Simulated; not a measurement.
# BaAs2Pd2 (P4/mmm): heat capacity C_V against temperature, fitted and tested on a withheld row

System: BaAs2Pd2 (P4/mmm), 1 Ba, 2 As and 2 Pd in the cell. Cell as run: a = 4.332, b = 4.332, c = 5.593 Å, angles 90.0, 90.0, 90.0°, 5 atoms. From the study “Lattice dynamics of BaAs2Pd2 (P4/mmm)”.

Method: DFT PBEsol, scalar-relativistic, plane waves, PAW. Settings shared by all rows: cutoff 420 eV, 8×8×6 k-mesh, 2×2×2 q-mesh, Methfessel-Paxton occupations, smearing width 0.15 eV. The program's warnings: phonon interpolation lacks quadrupole term. The q mesh stands for a supercell only 8.7 Å across, so branches between the solved wavevectors are rough. Spin-orbit coupling is left out, which can matter for the heavy elements here. These are harmonic frequencies at zero temperature: anharmonic shifts, linewidths and thermal expansion are left out.

Harmonic thermodynamic functions per atom, from the density of states. Interpolated from a 2×2×2 q mesh, rough between the solved points.

Computed values, one withheld:

| temperature (K) | heat capacity C_V (J/mol-atom/K) |
| --- | --- |
| 0 | 0.00 |
| 50 | 11.38 |
| 100 | 19.20 |
| 200 | 23.20 |
| 300 | ? |
| 400 | 24.48 |
| 500 | 24.64 |
| 600 | 24.74 |
| 700 | 24.79 |
| 800 | 24.82 |
| 900 | 24.85 |
| 1000 | 24.87 |

Q: What heat capacity C_V should the row at temperature = 300 K hold? Fit a suitable law to the other rows.

**Law.** At high temperature the harmonic heat capacity approaches 3R as C_V = 3R (1 − Θ²/20T² + b/T⁴), a parabola in 1/T², with Θ the second-moment Debye temperature. Only rows above 0.85 × 3R are used. In symbols, C_V = c0 + c1 w + c2 w², w = 10⁴/T², with heat capacity C_V in J/mol-atom/K.

**Fit.** Least squares on 8 rows gives c0 = 24.9431, c1 = -7.5758 and c2 = 2.4134.

| temperature (K) | w | computed | fit | computed − fit |
| --- | --- | --- | --- | --- |
| 200 | 0.25 | 23.20 | 23.200 | 0.000 |
| 400 | 0.0625 | 24.48 | 24.479 | 0.001 |
| 500 | 0.04 | 24.64 | 24.644 | -0.004 |
| 600 | 0.027778 | 24.74 | 24.735 | 0.005 |
| 700 | 0.020408 | 24.79 | 24.789 | 0.001 |
| 800 | 0.015625 | 24.82 | 24.825 | -0.005 |
| 900 | 0.012346 | 24.85 | 24.850 | 0.000 |
| 1000 | 0.01 | 24.87 | 24.868 | 0.002 |

The intercept, 24.94, stands against 3R = 24.94 J/(mol K). From the linear term, Θ = √(−20 × 10⁴ c1 / c0) = 246 K.

**Prediction.** At temperature = 300 K, w = 0.11111, so the law predicts 24.131 J/mol-atom/K. The computed value is 24.14 J/mol-atom/K, 0.009 above the prediction (under 0.1 % of it). The row lies between fitted rows, so this is an interpolation. The miss is 2.8 times the rms residual of the fit, 0.003.

Cost of the run (DFPT phonons, PBEsol, BaAs2Pd2, 5 atoms, k-mesh 8×8×6, cutoff 420 eV, q-mesh 2×2×2): 6.9 s of wall time on 1 × NVIDIA GB200 with 16 threads of Arm Neoverse V2, shared host.

[Hosts, paths, dates, database ids (printed as entryN), source tags and the programs' standing remarks are cut or masked in the printed files.]
